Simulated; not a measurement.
## MgTe: optical spectrum from first principles

Wanted: where MgTe starts to absorb, how strongly, and its refractive index.

Main program and level: unnamed code; DFT, PBE, plane-wave PAW, default files, scalar-relativistic, independent-particle optical response without local fields.

## (1) The starting structure

It takes space group F-43m (No. 216, cubic). The conventional cell has a = 6.464 Å, b = 6.464 Å, c = 6.464 Å, α = 90.00°, β = 90.00°, γ = 90.00°. Nearest to Te lie 4 Mg at 2.80 Å. Nearest to Mg lie 4 Te at 2.80 Å. Farther neighbours and most contacts between anions are not listed.

## (2) Ground state and bands

The self-consistent density comes first; it also tells whether there is a gap, which decides the occupations and the need for a Drude term.

This step: DFT, PBE, plane-wave PAW, default files, scalar-relativistic, ground state.

Input file input.yaml:

```yaml
crystal:
  lattice:
    - [0.0, 3.2319988239, 3.2319988239]
    - [3.2319988239, 0.0, 3.2319988239]
    - [3.2319988239, 3.2319988239, 0.0]
  atoms:
    - { symbol: Te, position: [0.25, 0.25, 0.25] }
    - { symbol: Mg, position: [0.0, 0.0, 0.0] }
kpoints:
  mp_grid: { grid: [6, 6, 6] }
  band_path:
    path:
      - [[0.0, 0.0, 0.0], [0.5, 0.0, 0.5], [0.5, 0.25, 0.75], [0.375, 0.375, 0.75], [0.0, 0.0, 0.0], [0.5, 0.5, 0.5], [0.625, 0.25, 0.625], [0.5, 0.25, 0.75], [0.5, 0.5, 0.5], [0.375, 0.375, 0.75]]
      - [[0.625, 0.25, 0.625], [0.5, 0.0, 0.5]]
    npoints: 6
scf:
  occupations: { method: fermi_dirac, width: 0.05 }
  n_extra_bands: 6
hamiltonian:
  xc: pbe
  pseudopotentials: { kind: paw }
output:
  forces: true
  stress: true
  populations: true
  write_bands: true
  write_density: true
  write_potential: true
  elf: true
  volumetric_format: npy
```

On the command line:

```bash
> dft run input.yaml --threads 4 --pin off --max-ram 8192MiB --backend cpu --events-out ev --progress --plain --runs-dir out
```

Numbers of over 12 decimals in the logs are rounded to 6 here.

Output:

```text
scf.n_extra_bands = 6 over 13 filled bands (N_el = 26.0): the run solves 19 bands
Engine: dft, x86_64-unknown-linux-gnu
Pseudopotentials: kind: paw
Pseudopotential: Te, paw, valence charge 16, recommended cutoff 420 eV (normal), Te.paw
Pseudopotential: Mg, paw, valence charge 10, recommended cutoff 420 eV (normal), Mg.paw
Functional definition: PBE
  parameter kappa = 0.804
  parameter beta = 0.066725
  exchange = pbe_x(kappa = kappa, mu = beta*pi^2/3)
  correlation = pbe_c(beta = beta)
Crystal: 2 atoms, lattice volume = 67.522 Å³
Basis set: ecut = 420 eV, 1363 PW (Γ), exchange–correlation on 64×64×64 points (8 copies of the dense FFT grid, shifted against one another)
Bands: 19, of which v1, the nominal top of the filled ones, is band 13 counted from 1 (12 counted from 0)
Symmetry: 24 space group operations
Space group: F-43m (ITA 216), of the structure as read, at distance tolerance 4.1e-5 Å
k-points: 16 of 216 (time reversal used)
Non-local potential: Te, projectors of the file, l = 0: 2, l = 1: 2, l = 2: 2, l = 3: 2
Non-local potential: Mg, projectors of the file, l = 0: 3, l = 1: 2, l = 2: 1
PAW form: soft (Blöchl's): semilocal exchange-correlation on the pseudo side does not see the compensation charge
PAW one-centre angular grid: Te, 590 points (default); XC on 64 Gauss nodes
PAW one-centre angular grid: Mg, 110 points (default); XC on 64 Gauss nodes
Initial density: superposition of atomic densities (neutral atoms: chi_scale 0, normalization atom), corrected by the library's trained network
Initial wavefunctions: pseudopotential atomic-orbital guess
Functional: x = pbe(κ = 0.804, μ = 0.219515), c = pbe(β = 0.066725)
SCF iter   1: F=—  HF=-8905.520224 eV  |F-HF|=—  |Δ(HF+E_count)|=         —  Δρ=8.46e-4  dr2=8.67e-4  ethr=1.77e-3  ⟨swp⟩=6.1  Hψ=1653  notcnv=0  defer=1
preconditioner: auto → none  [insulator: Δε(μ)=2.409 eV  Ē_g=10.321 eV  σ=0.050 eV  W_gap=1.00  n_scr=14 (ndim 8)  ℏωp=12.8 eV  f_vac=0.114  D(μ)=0.00/eV (n_scr^D=0)  ε∞_Penn≈2.5]
SCF iter   2: F=—  HF=-8905.518850 eV  |F-HF|=—  |Δ(HF+E_count)|=   1.37e-3  Δρ=3.41e-4  dr2=8.12e-5  ethr=3.33e-6  ⟨swp⟩=2.6  Hψ=637  notcnv=0  defer=1
SCF iter   3: F=—  HF=-8905.518839 eV  |F-HF|=—  |Δ(HF+E_count)|=   1.11e-5  Δρ=9.96e-5  dr2=5.11e-6  ethr=3.12e-7  ⟨swp⟩=2.0  Hψ=473  notcnv=0  defer=2
SCF iter   4: F=—  HF=-8905.518841 eV  |F-HF|=—  |Δ(HF+E_count)|=   2.31e-6  Δρ=4.39e-5  dr2=9.02e-7  ethr=1.97e-8  ⟨swp⟩=2.0  Hψ=425  notcnv=0  defer=1
iter 5 did not close the SCF: its close was put off for the readings that it lacked (scf_convergence_deferred on its scf_iter line)
SCF iter   5: F=-8905.518843 eV  HF=-8905.518843 eV  |F-HF|=3.98e-8  |Δ(HF+E_count)|=   1.46e-6  Δρ=8.65e-6  dr2=4.55e-8  ethr=3.47e-9  ⟨swp⟩=2.0  Hψ=345  notcnv=0  defer=2
SCF iter   6: F=-8905.518843 eV  HF=-8905.518843 eV  |F-HF|=1.15e-9  |Δ(HF+E_count)|=   6.53e-8  Δρ=9.26e-7  dr2=5.33e-10  ethr=1.75e-10  ⟨swp⟩=10.3  Hψ=2072  notcnv=0
SCF 1 converged in 6 iterations: F = -8905.518843 eV  dr2 = 5.33e-10
  greatest PAW one-centre occupation: 1.000 electrons in one spin orbital (limit 2), on the Mg atom at site 1 (counted from 0), in its partial waves of l = 0
NSCF: frozen V_eff on 62 k-points
SCF converged after 6 iterations
Free energy (F): -8905.518843 eV
Harris-Foulkes:  -8905.518843 eV  (|F-HF|=1.15e-9)
Internal energy: -8905.518843 eV  (E = F + TS)
E sigma→0 (E₀):  -8905.518843 eV
Fermi energy:    5.551359 eV
--- Per-component energies (eV) ---
  E_band       = -668.110623
  E_kinetic    = 256.347547
  E_local      = -3310.793567  (includes V_loc(G=0)·N_el)
  E_nonlocal   = -214.110659
  E_hartree    = 1575.900372
  E_xc         = -153.228657
  E_vxc        = -141.496384  (∫ρ·V_xc dr)
  E_paw        = -4955.789442  (= ΣΔE_a)
  E_vpaw       = -409.858467  (= ΣTr[D̂ρ^β])
  E_aug_tail   = -0.000212  (compensation charges beyond the density's cutoff)
  E_ewald      = -2103.844226
  E_smearing   = -0.000000  (= −TS)
  E_closure    = 0.000000  (closes the sum)
  Σ components = -8905.518843   (vs F -8905.518843, Δ=0.00e0)
--- Forces (eV/Å), atoms counted from 1 ---
  atom   1  Te     0.00000000    -0.00000000     0.00000000
  atom   2  Mg     0.00000000    -0.00000000     0.00000000
  max |Σ_I F_I| component: 1.30e-16 eV/Å
--- Stress (GPa, compression-positive) ---
        0.743676       0.000000      -0.000000
        0.000000       0.743676       0.000000
       -0.000000       0.000000       0.743676
  P = ⅓ Tr σ = 0.7437 GPa (7.437 kbar)
--- Band table (eV; the first three rows and the last of 16) ---
  k-point 0: bands = [... 9 lower, -5.8806, 4.3008, 4.3008, 4.3008, 6.7210, 9.7730, 9.7730, 9.7730, ... 2 higher]
  k-point 1: bands = [... 9 lower, -5.7515, 3.1209, 4.1832, 4.1832, 7.6006, 9.8112, 10.0296, 10.0296, ... 2 higher]
  k-point 2: bands = [... 9 lower, -5.4607, 1.6823, 3.9772, 3.9772, 7.6665, 10.0084, 10.0084, 11.1815, ... 2 higher]
  k-point 15: bands = [... 9 lower, -5.0892, 1.4987, 2.6355, 2.9244, 8.2230, 9.0366, 11.4066, 11.8056, ... 2 higher]
--- Löwdin populations: 2 sites ---
  site symbol       q [e]
     0     Te     17.1702
     1     Mg      8.6859
  spilling = 0.005536 (of n_electrons = 26.000000)
```

Run time: 1.5 s. Hardware: 4 threads of Intel Xeon Platinum 8259CL at 2.50GHz (Skylake/Cascade Lake), shared host; peak memory 0.57 GiB.

This step gave:

* free energy: -8905.5188 eV
* Fermi energy: 5.551 eV
* gap by band count: 2.420 eV
* electrons: 26
* symmetry operations: 24
* pressure: 0.7437 GPa
* gap on the k-mesh: 2.420 eV
* volume: 67.52 Å³
* gap on the path: 2.420 eV
* least direct gap on the path: 2.420 eV

There is a gap, 2.42 eV on the path, so no carriers' term is needed. The cell is left with a pressure of 0.7 GPa, as it stands unrelaxed at this level.

Electronic bands along the path, in eV, zero at the Fermi level; v1 is the highest filled band, c1 the lowest empty one:

```csv
point,v4,v3,v2,v1,c1,c2,c3,c4
Γ,-11.43,-1.25,-1.25,-1.25,1.17,4.22,4.22,4.22
halfway,-11.07,-3.15,-1.92,-1.92,2.73,2.94,5.54,5.82
X,-10.64,-4.28,-2.42,-2.42,1.60,2.29,8.36,8.36
halfway,-10.64,-4.14,-2.74,-2.56,2.25,3.00,6.60,6.98
W,-10.64,-3.93,-3.11,-2.69,3.33,4.38,4.94,5.16
halfway,-10.65,-3.99,-3.14,-2.44,2.72,4.05,5.58,5.95
K,-10.66,-4.04,-3.18,-2.20,2.21,3.97,6.66,6.69
halfway,-11.05,-3.40,-2.24,-1.47,3.03,4.11,4.68,4.80
Γ,-11.43,-1.25,-1.25,-1.25,1.17,4.22,4.22,4.22
halfway,-11.16,-3.22,-1.48,-1.48,2.20,4.55,4.55,4.85
L,-10.85,-4.45,-1.67,-1.67,1.97,4.28,4.28,6.10
halfway,-10.77,-4.25,-2.56,-1.88,2.70,4.00,5.07,6.05
U,-10.66,-4.04,-3.18,-2.20,2.21,3.97,6.66,6.69
halfway,-10.65,-3.99,-3.14,-2.44,2.72,4.05,5.58,5.95
W,-10.64,-3.93,-3.11,-2.69,3.33,4.38,4.94,5.16
halfway,-10.75,-4.19,-2.70,-2.02,3.08,3.63,5.44,5.98
L,-10.85,-4.45,-1.67,-1.67,1.97,4.28,4.28,6.10
halfway,-10.77,-4.25,-2.56,-1.88,2.70,4.00,5.07,6.05
K,-10.66,-4.04,-3.18,-2.20,2.21,3.97,6.66,6.69
jump to U,-10.66,-4.04,-3.18,-2.20,2.21,3.97,6.66,6.69
halfway,-10.64,-4.21,-2.71,-2.36,1.85,2.73,7.71,7.73
X,-10.64,-4.28,-2.42,-2.42,1.60,2.29,8.36,8.36
```

The electronic bands as a text plot (rows in eV, shown from -9.3 to 6.8 only):

```
    6.4 | +   ++    +   ++ ++  +    ++   +++  +++   + +++++  +
    5.8 |  +++      ++ +  +  ++        ++   +++ ++ + +     ++
    5.1 |  ++        ++   ++++++      +     +    ++++ +    +
    4.4 |++           +    +++++++++++++++++ ++  +++   ++++ +
    3.8 | +         ++ +++     +++         ++  ++   +++   ++ ++
    3.1 |  +++       ++    ++++                  +++++
    2.4 |  ++++++++++  ++++    +      ++  +++++++     ++ +++++ ++
    1.8 | +     ++++            ++ +++  ++              +     +++
    1.1 |+                        +
    0.4 |
   -0.2 |
   -0.9 |
   -1.6 |****              ******************         ******
   -2.2 |  *********   ****  **     **     ******* ****   *******
   -2.9 |    *      *********  *      *      *********      ****
   -3.6 |     **           ****        *
   -4.3 |       ***********             *************************
   -4.9 |
   -5.6 |
   -6.3 |
   -6.9 |
   -7.6 |
   -8.3 |
   -8.9 |
         Γ       X    W  K        Γ      L     U  W     L   K|U X
```

ELF in the ac plane of a cell with a along [110], b along [-110] and c along [001] of the cube at fractional y = 0.000, with atoms of Te and Mg within 0.2 Å of it. It is the smooth field of the valence electrons, not physical close to the nuclei.

Ten even steps from '0' (0.01) to '9' (0.80), each cell a mean:
```
44159988982244415998898224
31399767896123139976789612
02797534699410279753469941
15985200479721598520047972
14875100368721487510036872
03776312478510377631247851
01577655677300157765567730
00367877874100036787787410
00136788742000013678874200
00002454310000000245431000
00000111000000000011100000
00000000000000000000000000
10000000000001000000000000
11100000000111110000000011
11100000001111110000000111
10000000000011000000000001
43002233210144300223321014
34125677640343412567764034
```

Electrostatic potential energy in the ac plane of a cell with a along [110], b along [-110] and c along [001] of the cube at fractional y = 0.000, with atoms of Te and Mg within 0.2 Å of it. With pseudopotentials it is smooth inside the atoms' cores, unlike the true potential.

Ten even steps from '_' (-41 eV) to '@' (19 eV), each cell a mean:
```
__..++##############**--____..++##############**--__
::==**####++++++**####++--::==**####++++++**####++--
****####++++##**==**####******####++++##**==**####**
######**++%%@@@@**++############**++%%@@@@**++######
%%%%##**++@@@@@@##++##%%%%%%%%##**++@@@@@@##++##%%%%
%%%%##**==##@@%%++++##%%%%%%%%##**==##@@%%++++##%%%%
%%%%%%##**==++++++####%%%%%%%%%%##**==++++++####%%%%
%%%%%%%%##******####%%%%%%%%%%%%%%##******####%%%%%%
%%%%%%%%%%%%####%%%%%%%%%%%%%%%%%%%%%%####%%%%%%%%%%
%%%%%%%%%%%%%%%%%%%%%%%%%%%%%%%%%%%%%%%%%%%%%%%%%%%%
%%%%%%%%%%%%%%%%%%%%%%%%%%%%%%%%%%%%%%%%%%%%%%%%%%%%
%%%%%%%%%%%%%%%%%%%%%%%%%%%%%%%%%%%%%%%%%%%%%%%%%%%%
%%%%%%%%%%%%%%%%%%%%%%%%%%%%%%%%%%%%%%%%%%%%%%%%%%%%
##%%%%%%%%%%%%%%%%%%%%%%####%%%%%%%%%%%%%%%%%%%%%%##
######%%%%%%%%%%%%%%############%%%%%%%%%%%%%%######
++**####%%%%%%%%%%####**++++**####%%%%%%%%%%####**++
__--**####%%%%%%%%##**==..__--**####%%%%%%%%##**==..
____++####%%%%%%%%##**::______++####%%%%%%%%##**::__
```

## (3) Spectrum

With the density converged, the vertical transitions are summed over the zone.

This step: DFT, PBE, plane-wave PAW, default files, scalar-relativistic, independent-particle optical response without local fields.

input.yaml, the sections that differ from step 2:

```yaml
kpoints:
  mp_grid: { grid: [6, 6, 6] }
scf:
  occupations: { method: fixed }
output:
  optics:
    e_range: [0, 20]
    de: 0.05
    sigma: 0.1
    nscf_kmesh: { grid: [8, 8, 8] }
    bands: { spectra_wanted_up_to: 20 }
# crystal, hamiltonian: as in step 2
```

Output:

```text
[...]
Crystal: 2 atoms, lattice volume = 67.522 Å³
Basis set: ecut = 420 eV, 1363 PW (Γ)
Bands: 17, of which v1, the nominal top of the filled ones, is band 13 counted from 1 (12 counted from 0)
Symmetry: 24 space group operations
[...]
k-points: 16 of 216 (time reversal used)
[...]
SCF iter   1: F=—  HF=-8905.520439 eV  |F-HF|=—  |Δ(HF+E_count)|=         —  Δρ=8.30e-4  dr2=8.48e-4  ethr=1.77e-3  ⟨swp⟩=5.0  Hψ=1232  notcnv=0  defer=28
[...]
SCF iter   7: F=-8905.518861 eV  HF=-8905.518861 eV  |F-HF|=0.00e0  |Δ(HF+E_count)|=   1.66e-9  Δρ=1.50e-7  dr2=9.13e-12  ethr=1.00e-12  ⟨swp⟩=5.4  Hψ=1348  notcnv=0
SCF 1 converged in 7 iterations: F = -8905.518861 eV  dr2 = 9.13e-12
[...]
NSCF: frozen V_eff on 29 k-points
output.optics: what the bands over the 44 summed would add to eps1, eps2 and the energy-loss function is held between a lower and an upper bound (6 Lanczos steps). eps1, eps2 and their loss function (loss_summed_bands) are given on every row as the summed bands alone make them. Along an axis, on a row where the two bounds hold the loss function to about 1 % of the greater of itself and 0.5 % of |1/eps|, its cell (loss_completed) is given, with the completed eps1 and eps2 that it is formed of (a cell that is left empty reads nan in the table and null in the record). The two bounds hold it so along every axis on all 401 rows up to 20.000 eV. [rest of the remark cut]
SCF converged after 7 iterations
Free energy (F): -8905.518861 eV
[...]
Internal energy: -8905.518861 eV  (E = F + TS)
E sigma→0 (E₀):  -8905.518861 eV
Fermi energy:    4.300827 eV
[...]
--- Band table (eV; the first three rows and the last of 16) ---
  k-point 0: bands = [... 9 lower, -5.8806, 4.3008, 4.3008, 4.3008, 6.7210, 9.7730, 9.7730, 9.7730]
  k-point 1: bands = [... 9 lower, -5.7515, 3.1209, 4.1832, 4.1832, 7.6006, 9.8112, 10.0296, 10.0296]
  k-point 2: bands = [... 9 lower, -5.4607, 1.6823, 3.9772, 3.9772, 7.6665, 10.0084, 10.0084, 11.1815]
  k-point 15: bands = [... 9 lower, -5.0892, 1.4988, 2.6355, 2.9244, 8.2230, 9.0366, 11.4066, 11.8056]
```

Wall time 8.8 s (4 threads); peak memory 0.93 GiB; 32 s of CPU time.

Numbers from this step:

* electronic dielectric constant ε∞, mean over x, y and z (by symmetry where fewer were run): 6.053
* absorption onset, first axis (α over 10⁴ cm⁻¹, or the direct gap if that lies higher): 2.451 eV
* main peak of Im epsilon, first axis: 4.625 eV
* centre of weight of the strongest loss peak in the window: 13.83 eV
* photocurrent from vertical transitions in a film 500 nm thick on a perfect mirror (two passes), AM1.5G, no front reflection, all carriers collected: 6.629 mA/cm²
* least direct gap on the mesh: 2.420 eV
* bands summed: 44
* spectra valid up to: 28.46 eV
* program's estimate of the k-sum error in Im epsilon: 0.13 %
* electrons in the f-sum: 14.51

The Im ε, any direction has structure finer than the step of the table below, so its rows give means over 1 eV, whole bins alone (the curve runs from 0 to 20 eV). Peaks (eV: height): 4.6: 21.7, 6.0: 10.0.

Table of Im ε, any direction by photon energy; means over each step:

```csv
photon energy (eV),"Im ε, any direction"
1,0
2,0.0286
3,1.10
4,8.38
5,12.4
6,8.68
7,4.32
8,2.47
9,1.42
10,0.853
11,0.488
12,0.431
13,0.417
14,0.378
15,0.334
16,0.231
17,0.189
18,0.154
19,0.122
```

Re ε, any direction against photon energy:

```csv
photon energy (eV),"Re ε, any direction"
0.0,6.05
0.5,6.11
1.0,6.28
1.5,6.61
2.0,7.18
2.5,8.43
3.0,9.39
3.5,12.4
4.0,11.8
4.5,12.2
5.0,-2.65
5.5,1.20
6.0,-0.189
6.5,-4.11
7.0,-3.63
7.5,-2.62
8.0,-2.25
8.5,-2.03
9.0,-1.75
9.5,-1.39
10.0,-1.03
10.5,-0.888
11.0,-0.578
11.5,-0.334
12.0,-0.188
12.5,-0.0517
13.0,-0.0118
13.5,0.0474
14.0,0.235
14.5,0.149
15.0,0.152
15.5,0.227
16.0,0.298
16.5,0.339
17.0,0.369
17.5,0.420
18.0,0.448
18.5,0.485
19.0,0.518
19.5,0.546
20.0,0.561
```

The loss function −Im 1/ε at q → 0, any direction has structure finer than the step of the table below, so its rows give means over 1 eV, whole bins alone (the curve runs from 0 to 20 eV). Peaks (eV: height): 13.8: 2.86, 14.9: 2.59.

Table of loss function −Im 1/ε at q → 0, any direction by energy loss; means over each step:

```csv
energy loss (eV),"loss function −Im 1/ε at q → 0, any direction"
1,0
2,4.2e-4
3,0.0111
4,0.0333
5,0.0918
6,0.108
7,0.143
8,0.218
9,0.281
10,0.444
11,0.897
12,1.95
13,2.39
14,2.22
15,2.38
16,1.69
17,1.08
18,0.686
19,0.436
```

The reflectivity at normal incidence, any direction by photon energy; read off at these points:

```csv
photon energy (eV),"reflectivity at normal incidence, any direction (%)"
0.00,17.8
0.50,18.0
1.00,18.5
1.50,19.3
2.00,20.8
2.50,23.8
3.00,26.0
3.50,31.5
4.00,35.1
4.50,46.4
4.70,53.8
5.00,49.5
5.50,31.4
6.00,42.5
6.50,52.9
7.00,54.4
7.50,49.6
8.00,49.2
8.50,50.4
8.85,54.5
9.00,54.2
9.50,53.5
10.00,47.4
10.50,54.6
11.00,49.4
11.50,40.8
12.00,31.8
12.50,24.9
13.00,22.5
13.50,19.5
14.00,10.8
14.50,13.8
14.85,15.8
15.00,14.8
15.50,11.4
16.00,8.46
16.50,7.05
17.00,6.09
17.50,4.74
18.00,4.12
18.50,3.35
19.00,2.78
19.50,2.38
20.00,2.17
```

Values under 1 per cm are given as 1. Table of absorption coefficient, any direction by photon energy:

```csv
photon energy (eV),"absorption coefficient, any direction (1/cm)"
0.00,1
1.00,1
2.00,1
3.00,52696
4.00,4.2e5
5.00,1.3e6
6.00,1.4e6
7.00,1.5e6
8.00,1.4e6
9.00,1.3e6
10.00,1.1e6
11.00,9.1e5
12.00,7.0e5
13.00,6.0e5
14.00,4.0e5
15.00,4.8e5
16.00,3.2e5
17.00,2.6e5
18.00,2.1e5
19.00,1.6e5
20.00,1.5e5
```

From ε follow the optical constants at some laser and lamp lines:

```csv
wavelength (nm),n,k,R (%),1/α
1064,2.52,0.000,18.7,over 1 mm
800,2.58,0.000,19.5,over 1 mm
633,2.67,0.000,20.7,over 1 mm
532,2.81,0.005,22.6,8.6 µm
450,2.97,0.133,24.7,268 nm
308,3.61,1.055,35.4,23 nm
193,1.45,2.501,52.7,6.1 nm
```

Rows near the edge hang on the gap, which this functional as a rule makes too small, and phonon-assisted absorption is left out.

A film 1 µm thick would pass 55 % of daylight and look yellow in transmission (x = 0.460, y = 0.504). A larger true gap would move the edge to shorter wavelengths and change the colour.

The f-sum over the summed bands holds 14.5 of the cell's 26 electrons outside the frozen cores, 18 of which lie in bands more than 12 eV below the Fermi level, whose transitions come at higher energies. Up to 20 eV the strength has a mean oscillator energy of 5.8 eV, well above the main peak, so higher transitions carry much of it.

(Part 1 of 2 ends here.)

[Logs are printed without paths, hosts, clocks, repeated set-up lines and the standing remarks that a program may print on its own settings, such as how far it seeks lower states.]

[Hosts, paths, dates, database ids (printed as entryN), source tags and the programs' standing remarks are cut or masked in the printed files.]
